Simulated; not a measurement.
# Phonons of CaF2 (Fluorite, Fm-3m) against volume

Wanted: Grüneisen parameters and pressure coefficients of the modes of CaF2 (Fluorite, Fm-3m).

Program: an electronic-structure code. Level of theory: DFT PBE, scalar-relativistic, plane waves, PAW; PAW set soft_1. Results are calculated unless marked as measured.

### Step 1. Starting point

The structure is cubic, space group Fm-3m (No. 225). The conventional cell has a = 5.462 Å, b = 5.462 Å, c = 5.462 Å, α = 90.00°, β = 90.00°, γ = 90.00°. Nearest to F lie 4 Ca at 2.37 Å. Nearest to Ca lie 8 F at 2.37 Å. Farther neighbours and most contacts between anions are not listed.

### Step 2. Bringing the structure to rest

The cell and atoms are relaxed, since residual forces and stress would shift the frequencies.

Contents of input.yaml:

```yaml
crystal:
  lattice:
    - [0.0, 2.731, 2.731]
    - [2.731, 0.0, 2.731]
    - [2.731, 2.731, 0.0]
  atoms:
    - { symbol: F, position: [0.25, 0.25, 0.25] }
    - { symbol: F, position: [0.75, 0.75, 0.75] }
    - { symbol: Ca, position: [0.0, 0.0, 0.0] }
kpoints:
  mp_grid: { grid: [8, 8, 8] }
hamiltonian:
  xc: pbe
  pseudopotentials: { kind: paw, paw: { folder: soft_1 } }
scf:
  occupations: { method: gaussian, width: 0.02 }
output:
  forces: true
  stress: true
  eigenvalues: true
relax:
  adjacent_minimum: "off"
  f_tol: 0.005
  max_steps: 80
  cell: { stress_tol: 0.05 }
```

Run with:

```sh
> dft run input.yaml --threads 4 --pin off --max-ram 10240MiB --backend cpu --events-out ev --progress --plain --runs-dir out
```

Numbers of over 12 decimals in the logs are rounded to 6 here.

Output:

```text
Engine: dft, aarch64-unknown-linux-gnu
Pseudopotentials: kind: paw
Pseudopotential: F, paw, valence charge 7, recommended cutoff 420 eV (normal), soft_1/F.paw
Pseudopotential: Ca, paw, valence charge 10, recommended cutoff 420 eV (normal), soft_1/Ca.paw
Functional definition: PBE
  parameter kappa = 0.804
  parameter beta = 0.066725
  exchange = pbe_x(kappa = kappa, mu = beta*pi^2/3)
  correlation = pbe_c(beta = beta)
Crystal: 3 atoms, lattice volume = 40.738 Å³
Basis set: ecut = 420 eV, 821 PW (Γ), exchange–correlation on 54×54×54 points (8 copies of the dense FFT grid, shifted against one another)
Bands: 16, of which v1, the nominal top of the filled ones, is band 12 counted from 1 (11 counted from 0)
Symmetry: 48 space group operations
Space group: Fm-3m (ITA 225), of the structure as read, at distance tolerance 3.4e-5 Å
k-points: 29 of 512
Non-local potential: F, projectors of the file, l = 0: 2, l = 1: 2, l = 2: 1
Non-local potential: Ca, projectors of the file, l = 0: 3, l = 1: 2, l = 2: 2
PAW form: soft (Blöchl's): semilocal exchange-correlation on the pseudo side does not see the compensation charge
PAW one-centre angular grid: F, 110 points (default); XC on 64 Gauss nodes
PAW one-centre angular grid: Ca, 110 points (default); XC on 64 Gauss nodes
Initial density: superposition of atomic densities (chi_scale 0.1, normalization cell, long waves kept (reshape's long-wave potential 0.00 eV rms))
Initial wavefunctions: pseudopotential atomic-orbital guess
Functional: x = pbe(κ = 0.804, μ = 0.219515), c = pbe(β = 0.066725)
SCF iter   1: F=—  HF=-3442.772182 eV  |F-HF|=—  |Δ(HF+E_count)|=         —  Δρ=1.58e-1  dr2=9.95e0  ethr=3.10e-3  ⟨swp⟩=6.6  Hψ=2936  notcnv=0
preconditioner: auto → none  [insulator: Δε(μ)=4.250 eV  Ē_g=15.808 eV  σ=0.020 eV  W_gap=1.00  n_scr=14 (ndim 8)  ℏωp=27.3 eV  f_vac=0.000  D(μ)=0.00/eV (n_scr^D=0)  ε∞_Penn≈4.0]
SCF iter   2: F=—  HF=-3439.853537 eV  |F-HF|=—  |Δ(HF+E_count)|=    2.92e0  Δρ=4.09e-2  dr2=3.93e-1  ethr=3.10e-3  ⟨swp⟩=3.9  Hψ=1318  notcnv=0
SCF iter   3: F=—  HF=-3439.790887 eV  |F-HF|=—  |Δ(HF+E_count)|=   6.26e-2  Δρ=1.07e-2  dr2=3.12e-2  ethr=1.64e-3  ⟨swp⟩=2.0  Hψ=755  notcnv=0
SCF iter   4: F=—  HF=-3439.810454 eV  |F-HF|=—  |Δ(HF+E_count)|=   1.96e-2  Δρ=2.20e-3  dr2=1.53e-3  ethr=1.30e-4  ⟨swp⟩=2.6  Hψ=842  notcnv=0
SCF iter   5: F=—  HF=-3439.811975 eV  |F-HF|=—  |Δ(HF+E_count)|=   1.52e-3  Δρ=2.22e-4  dr2=9.71e-6  ethr=6.39e-6  ⟨swp⟩=2.1  Hψ=912  notcnv=0
SCF iter   6: F=—  HF=-3439.811757 eV  |F-HF|=—  |Δ(HF+E_count)|=   2.18e-4  Δρ=4.16e-5  dr2=5.90e-7  ethr=4.05e-8  ⟨swp⟩=2.0  Hψ=822  notcnv=0
SCF iter   7: F=-3439.811757 eV  HF=-3439.811757 eV  |F-HF|=5.77e-9  |Δ(HF+E_count)|=   1.33e-7  Δρ=4.69e-6  dr2=9.58e-9  ethr=4.17e-10  ⟨swp⟩=6.2  Hψ=2409  notcnv=0
SCF 1 converged in 7 iterations: F = -3439.811757 eV  dr2 = 9.58e-9
  greatest PAW one-centre occupation: 0.995 electrons in one spin orbital (limit 2), on the Ca atom at site 2 (counted from 0), in its partial waves of l = 0
relax step   1: F+E_penalty+E_count = -3439.81175662 eV  Δ(F+E_penalty+E_count) = +0.000e0 eV  max|allowed force component| = 8.095e-18 eV/Å  Δτ_max = 0.0000 Å  P = +2.207 GPa  Ω = 40.738 Å³  (7 SCF iters, dr2 threshold 1.00e-7 eV, accepted)
Crystal: 3 atoms, lattice volume = 41.633 Å³
Basis set: ecut = 420 eV, 869 PW (Γ), exchange–correlation on 54×54×54 points (8 copies of the dense FFT grid, shifted against one another)
Initial density: handed on by an earlier stage of this run
Initial wavefunctions: those handed on with the density
iter 1 solved again at ethr=6.98e-6 eV; its pass at ethr=3.10e-3 eV (dr2=1.68e-3 eV) is discarded
SCF iter   1: F=—  HF=-3439.817825 eV  |F-HF|=—  |Δ(HF+E_count)|=         —  Δρ=1.54e-3  dr2=1.71e-3  ethr=6.98e-6  ⟨swp⟩=1.0  Hψ=2860  notcnv=0
preconditioner: auto → none  [insulator: Δε(μ)=7.212 eV  Ē_g=18.350 eV  σ=0.020 eV  W_gap=1.00  n_scr=14 (ndim 8)  ℏωp=27.0 eV  f_vac=0.131  D(μ)=0.00/eV (n_scr^D=0)  ε∞_Penn≈3.2]
SCF iter   2: F=—  HF=-3439.817267 eV  |F-HF|=—  |Δ(HF+E_count)|=   5.59e-4  Δρ=1.22e-3  dr2=3.37e-4  ethr=6.98e-6  ⟨swp⟩=2.1  Hψ=896  notcnv=0
SCF iter   3: F=—  HF=-3439.817235 eV  |F-HF|=—  |Δ(HF+E_count)|=   3.21e-5  Δρ=4.41e-4  dr2=7.16e-5  ethr=1.40e-6  ⟨swp⟩=2.0  Hψ=798  notcnv=0
SCF iter   4: F=—  HF=-3439.816943 eV  |F-HF|=—  |Δ(HF+E_count)|=   2.92e-4  Δρ=1.06e-4  dr2=3.22e-6  ethr=2.98e-7  ⟨swp⟩=2.0  Hψ=629  notcnv=0
SCF iter   5: F=-3439.816945 eV  HF=-3439.816945 eV  |F-HF|=1.18e-7  |Δ(HF+E_count)|=   2.56e-6  Δρ=1.59e-5  dr2=6.95e-8  ethr=1.25e-9  ⟨swp⟩=3.2  Hψ=2140  notcnv=0
SCF 2 converged in 5 iterations: F = -3439.816945 eV  dr2 = 6.95e-8
relax step   2: F+E_penalty+E_count = -3439.81694545 eV  Δ(F+E_penalty+E_count) = -5.189e-3 eV  max|allowed force component| = 3.431e-17 eV/Å  Δτ_max = 0.0000 Å  P = +0.286 GPa  Ω = 41.633 Å³  energy of the carried Pulay correction = -1.686e-3 eV  (5 SCF iters, dr2 threshold 3.00e-7 eV, accepted)
Crystal: 3 atoms, lattice volume = 41.769 Å³
iter 1 solved again at ethr=1.58e-7 eV; its pass at ethr=3.10e-3 eV (dr2=3.79e-5 eV) is discarded
SCF iter   1: F=—  HF=-3439.817123 eV  |F-HF|=—  |Δ(HF+E_count)|=         —  Δρ=2.29e-4  dr2=3.79e-5  ethr=1.58e-7  ⟨swp⟩=2.2  Hψ=2829  notcnv=0
preconditioner: auto → none  [insulator: Δε(μ)=7.159 eV  Ē_g=18.300 eV  σ=0.020 eV  W_gap=1.00  n_scr=14 (ndim 8)  ℏωp=26.9 eV  f_vac=0.130  D(μ)=0.00/eV (n_scr^D=0)  ε∞_Penn≈3.2]
SCF iter   2: F=—  HF=-3439.816818 eV  |F-HF|=—  |Δ(HF+E_count)|=   3.05e-4  Δρ=1.77e-4  dr2=7.56e-6  ethr=1.58e-7  ⟨swp⟩=2.1  Hψ=724  notcnv=0
SCF iter   3: F=—  HF=-3439.816817 eV  |F-HF|=—  |Δ(HF+E_count)|=   2.72e-7  Δρ=6.42e-5  dr2=1.54e-6  ethr=3.15e-8  ⟨swp⟩=2.0  Hψ=783  notcnv=0
SCF iter   4: F=-3439.816818 eV  HF=-3439.816817 eV  |F-HF|=5.28e-8  |Δ(HF+E_count)|=   1.15e-7  Δρ=1.60e-5  dr2=7.54e-8  ethr=8.52e-10  ⟨swp⟩=3.2  Hψ=1898  notcnv=0
SCF 3 converged in 4 iterations: F = -3439.816818 eV  dr2 = 7.54e-8
relax step   3: F+E_penalty+E_count = -3439.81681755 eV  Δ(F+E_penalty+E_count) = +1.279e-4 eV  max|allowed force component| = 8.866e-18 eV/Å  Δτ_max = 0.0000 Å  P = +0.010 GPa  Ω = 41.769 Å³  energy of the carried Pulay correction = -1.940e-3 eV  (4 SCF iters, dr2 threshold 2.04e-7 eV, accepted)
[...]
relax step   4: F+E_penalty+E_count = -3439.81917390 eV  Δ(F+E_penalty+E_count) = -2.356e-3 eV  max|allowed force component| = 1.388e-17 eV/Å  Δτ_max = 0.0000 Å  P = +0.142 GPa  Ω = 41.769 Å³  stress off target by 1.42e-1 GPa  SCF on the basis re-selected at this cell (its energy is not comparable with the rows above)  (6 SCF iters)
[...]
relax step   5: F+E_penalty+E_count = -3439.81907431 eV  Δ(F+E_penalty+E_count) = +9.960e-5 eV  max|allowed force component| = 1.426e-17 eV/Å  Δτ_max = 0.0000 Å  P = +0.007 GPa  Ω = 41.840 Å³  energy of the carried Pulay correction = -1.322e-4 eV  (4 SCF iters, dr2 threshold 5.01e-8 eV, accepted)
iter 1 solved again at ethr=7.53e-7 eV; its pass at ethr=3.10e-3 eV (dr2=1.81e-4 eV) is discarded
SCF iter   1: F=—  HF=-3439.819470 eV  |F-HF|=—  |Δ(HF+E_count)|=         —  Δρ=2.17e-5  dr2=6.88e-8  ethr=7.53e-7  ⟨swp⟩=2.3  Hψ=3941  notcnv=0
eigensolver tolerance schedule: the retry pair's looser diagonalisation over-reported the residual by 2622.79 of it (diagonalisation noise at 1.75 of the residual, at the tolerance the schedule requests for it); recorded, not acted on — ethr = c·dr2/N_el stays at c = 1.0e-1
preconditioner: auto → none  [insulator: Δε(μ)=7.142 eV  Ē_g=18.286 eV  σ=0.020 eV  W_gap=1.00  n_scr=14 (ndim 8)  ℏωp=26.9 eV  f_vac=0.129  D(μ)=0.00/eV (n_scr^D=0)  ε∞_Penn≈3.2]
SCF iter   2: F=—  HF=-3439.819179 eV  |F-HF|=—  |Δ(HF+E_count)|=   2.90e-4  Δρ=1.25e-5  dr2=2.59e-8  ethr=2.87e-10  ⟨swp⟩=3.2  Hψ=962  notcnv=0
SCF iter   3: F=—  HF=-3439.819180 eV  |F-HF|=—  |Δ(HF+E_count)|=   1.98e-7  Δρ=5.62e-6  dr2=3.96e-9  ethr=1.08e-10  ⟨swp⟩=2.1  Hψ=678  notcnv=0
SCF iter   4: F=—  HF=-3439.819180 eV  |F-HF|=—  |Δ(HF+E_count)|=   1.73e-7  Δρ=2.73e-6  dr2=7.45e-10  ethr=1.65e-11  ⟨swp⟩=2.7  Hψ=845  notcnv=0
SCF iter   5: F=—  HF=-3439.819180 eV  |F-HF|=—  |Δ(HF+E_count)|=   3.97e-8  Δρ=4.17e-7  dr2=3.75e-11  ethr=3.10e-12  ⟨swp⟩=2.0  Hψ=812  notcnv=0
SCF iter   6: F=-3439.819180 eV  HF=-3439.819180 eV  |F-HF|=2.73e-12  |Δ(HF+E_count)|=  1.18e-11  Δρ=1.39e-7  dr2=3.13e-12  ethr=1.00e-12  ⟨swp⟩=5.0  Hψ=1793  notcnv=0
SCF 6 converged in 6 iterations: F = -3439.819180 eV  dr2 = 3.13e-12
relax step   6: F+E_penalty+E_count = -3439.81917974 eV  Δ(F+E_penalty+E_count) = -1.054e-4 eV  max|allowed force component| = 8.481e-18 eV/Å  Δτ_max = 0.0000 Å  P = +0.010 GPa  Ω = 41.840 Å³  stress off target by 1.03e-2 GPa  SCF on the basis re-selected at this cell (its energy is not comparable with the rows above)  (6 SCF iters)
basis re-selected at this cell: Δ(F+E_penalty+E_count) = -1.054e-4 eV, ΔP = +0.003 GPa vs the last step (what re-selecting the basis moved, of the pressure what is left beyond the Pulay correction that the steps carried, after the strain that the cell walked since its last selection, with what the two solves' SCF thresholds leave and, on support functions, any second-order correction that the steps lacked; it is no m [...]
SCF converged after 6 iterations
Free energy (F): -3439.819180 eV
Harris-Foulkes:  -3439.819180 eV  (|F-HF|=2.73e-12)
Internal energy: -3439.819180 eV  (E = F + TS)
E sigma→0 (E₀):  -3439.819180 eV
Fermi energy:    6.649218 eV
--- Per-component energies (eV) ---
  E_band       = -192.845463
  E_kinetic    = 651.165049
  E_local      = -1822.738402  (includes V_loc(G=0)·N_el)
  E_nonlocal   = 264.192788
  E_hartree    = 645.676094
  E_xc         = -283.878614
  E_vxc        = -358.817781  (∫ρ·V_xc dr)
  E_paw        = -1275.315333  (= ΣΔE_a)
  E_vpaw       = -218.000707  (= ΣTr[D̂ρ^β])
  E_aug_tail   = 0.001397  (compensation charges beyond the density's cutoff)
  E_ewald      = -1618.922159
  E_smearing   = -0.000000  (= −TS)
  E_closure    = -0.000000  (closes the sum)
  Σ components = -3439.819180   (vs F -3439.819180, Δ=0.00e0)
--- Forces (eV/Å), atoms counted from 1 ---
  atom   1  F      0.00000000     0.00000000    -0.00000000
  atom   2  F     -0.00000000    -0.00000000    -0.00000000
  atom   3  Ca    -0.00000000     0.00000000     0.00000000
  max |Σ_I F_I| component: 4.63e-18 eV/Å
--- Stress (GPa, compression-positive) ---
        0.010318      -0.000000      -0.000000
       -0.000000       0.010318       0.000000
       -0.000000      -0.000000       0.010318
  P = ⅓ Tr σ = 0.0103 GPa (0.103 kbar)
--- Band table (eV; the first three rows and the last of 29) ---
  k-point 0: bands = [... 8 lower, 1.0553, 2.8271, 2.8271, 2.8271, 10.2199, 12.1415, 12.1415, 14.0918]
  k-point 1: bands = [... 8 lower, 1.1745, 2.6527, 2.7586, 2.7586, 10.6138, 12.1714, 12.1714, 13.9488]
  k-point 2: bands = [... 8 lower, 1.4560, 2.2864, 2.5827, 2.5827, 11.5130, 12.2432, 12.2432, 13.7208]
  k-point 28: bands = [... 8 lower, 2.0658, 2.0658, 2.8124, 2.9921, 11.4401, 12.6900, 12.8477, 12.8477]
--- Relaxed structure (4 steps of the walk, 4 accepted, 2 SCFs on fresh bases) ---
  F+E_penalty+E_count = -3439.81917974 eV   max|allowed force component| = 8.481e-18 eV/Å   (the final SCF, on the basis selected at the relaxed cell)
  cell:  # Å, volume = 41.8396 Å³
    - [0, 2.755407, 2.755407]
    - [2.755407, 0, 2.755407]
    - [2.755407, 2.755407, 0]
  atoms:
    - { symbol: F, position: [0.250000, 0.250000, 0.250000] }
    - { symbol: F, position: [0.75, 0.75, 0.75] }
    - { symbol: Ca, position: [0, 0, 0] }
```

Wall time 2.7 s (4 threads of Arm Neoverse V1, shared host); peak memory 0.3 GiB.

The steps of the relaxation:

```
step  energy less that of the first step (eV)  largest force component (eV/Å)  pressure (GPa)  volume (Å³)
   1                                   0.0000                          0.0000            2.21        40.74
   2                                  -0.0052                          0.0000            0.29        41.63
   3                                  -0.0051                          0.0000            0.01        41.77
  4*                                  -0.0074                          0.0000            0.14        41.77
   5                                  -0.0073                          0.0000            0.01        41.84
  6*                                  -0.0074                          0.0000            0.01        41.84
```

Relaxation steps marked * repeat the geometry before them on a plane-wave basis chosen anew for their cell, so energy and pressure can jump there.

The run keeps the 48 symmetry operations that it works with, so distortions that break them were not tested.

```
conventional cell, symmetrised  before  after  change
                         a (Å)   5.462  5.511  +0.9 %
                         b (Å)   5.462  5.511  +0.9 %
                         c (Å)   5.462  5.511  +0.9 %
              volume (Å³/atom)   13.58  13.95  +2.7 %
```

Final coordinates:

```cif
data_structure
_symmetry_space_group_name_H-M 'P 1'
_symmetry_Int_Tables_number 1
_cell_length_a 3.8967
_cell_length_b 3.8967
_cell_length_c 3.8967
_cell_angle_alpha 60.000
_cell_angle_beta 60.000
_cell_angle_gamma 60.000
_cell_volume 41.84
loop_
_atom_site_label
_atom_site_type_symbol
_atom_site_fract_x
_atom_site_fract_y
_atom_site_fract_z
_atom_site_occupancy
F1 F 0.25000 0.25000 0.25000 1
F2 F 0.75000 0.75000 0.75000 1
Ca3 Ca 0.00000 0.00000 0.00000 1
```

Numbers from this step:

| Item | Value |
| --- | --- |
| pressure | 0.01032 GPa |
| gap on the k-mesh | 7.141 eV |
| volume per atom | 13.95 Å³ |

In this step the volume went from 13.58 to 13.95 Å³/atom.

### Step 3. Tight relaxation

Phonons need small forces and stress, so the relaxation is finished with tight tolerances on 8×8×8 k points.

input.yaml, the sections that differ from step 2:

```yaml
crystal:
  lattice:
    - [0.0, 2.7554067723, 2.7554067723]
    - [2.7554067723, 0.0, 2.7554067723]
    - [2.7554067723, 2.7554067723, 0.0]
  atoms:
    - { symbol: F, position: [0.25, 0.25, 0.25] }
    - { symbol: F, position: [0.75, 0.75, 0.75] }
    - { symbol: Ca, position: [0.0, 0.0, 0.0] }
scf:
  occupations: { method: fixed }
relax:
  adjacent_minimum: "off"
  f_tol: 0.001
  max_steps: 60
  cell: { stress_tol: 0.01 }
# kpoints, hamiltonian, output: as in step 2
```

Output:

```text
[...]
Crystal: 3 atoms, lattice volume = 41.840 Å³
Basis set: ecut = 420 eV, 869 PW (Γ), exchange–correlation on 54×54×54 points (8 copies of the dense FFT grid, shifted against one another)
Bands: 16, of which v1, the nominal top of the filled ones, is band 12 counted from 1 (11 counted from 0)
Symmetry: 48 space group operations
[...]
k-points: 29 of 512
[...]
k-point 28: bands = [... 8 lower, 2.0649, 2.0649, 2.8114, 2.9911, 11.4387, 12.6884, 12.8460, 12.8460]
--- Relaxed structure (2 steps of the walk, 2 accepted, 1 SCFs on fresh bases) ---
[...]
cell:  # Å, volume = 41.8443 Å³
    - [0, 2.755510, 2.755510]
    - [2.755510, 0, 2.755510]
    - [2.755510, 2.755510, 0]
  atoms:
    - { symbol: F, position: [0.25, 0.25, 0.25] }
    - { symbol: F, position: [0.750000, 0.750000, 0.750000] }
    - { symbol: Ca, position: [0, 0, 0] }
[key lines of the parts left out:]
SCF converged after 10 iterations
Free energy (F): -3439.819171 eV
Fermi energy:    3.077467 eV
P = ⅓ Tr σ = 0.0015 GPa (0.015 kbar)
```

Wall time 1.5 s (4 threads); peak memory 0.3 GiB; 5.1 s of CPU time.

Little changed from the start: no atom moved by 0.005 Å and no cell edge by 0.1 %.

This step gave:

```yaml
pressure: 0.001481 GPa
```

The forces vanish by symmetry and the pressure is 0.001 GPa, within the tolerances set. The cell now holds 13.95 Å³/atom.

(Continued in part 2 of 3.)

[Logs are printed without paths, hosts, clocks, repeated set-up lines and the standing remarks that a program may print on its own settings, such as how far it seeks lower states.]

[Hosts, paths, dates, database ids (printed as entryN), source tags and the programs' standing remarks are cut or masked in the printed files.]
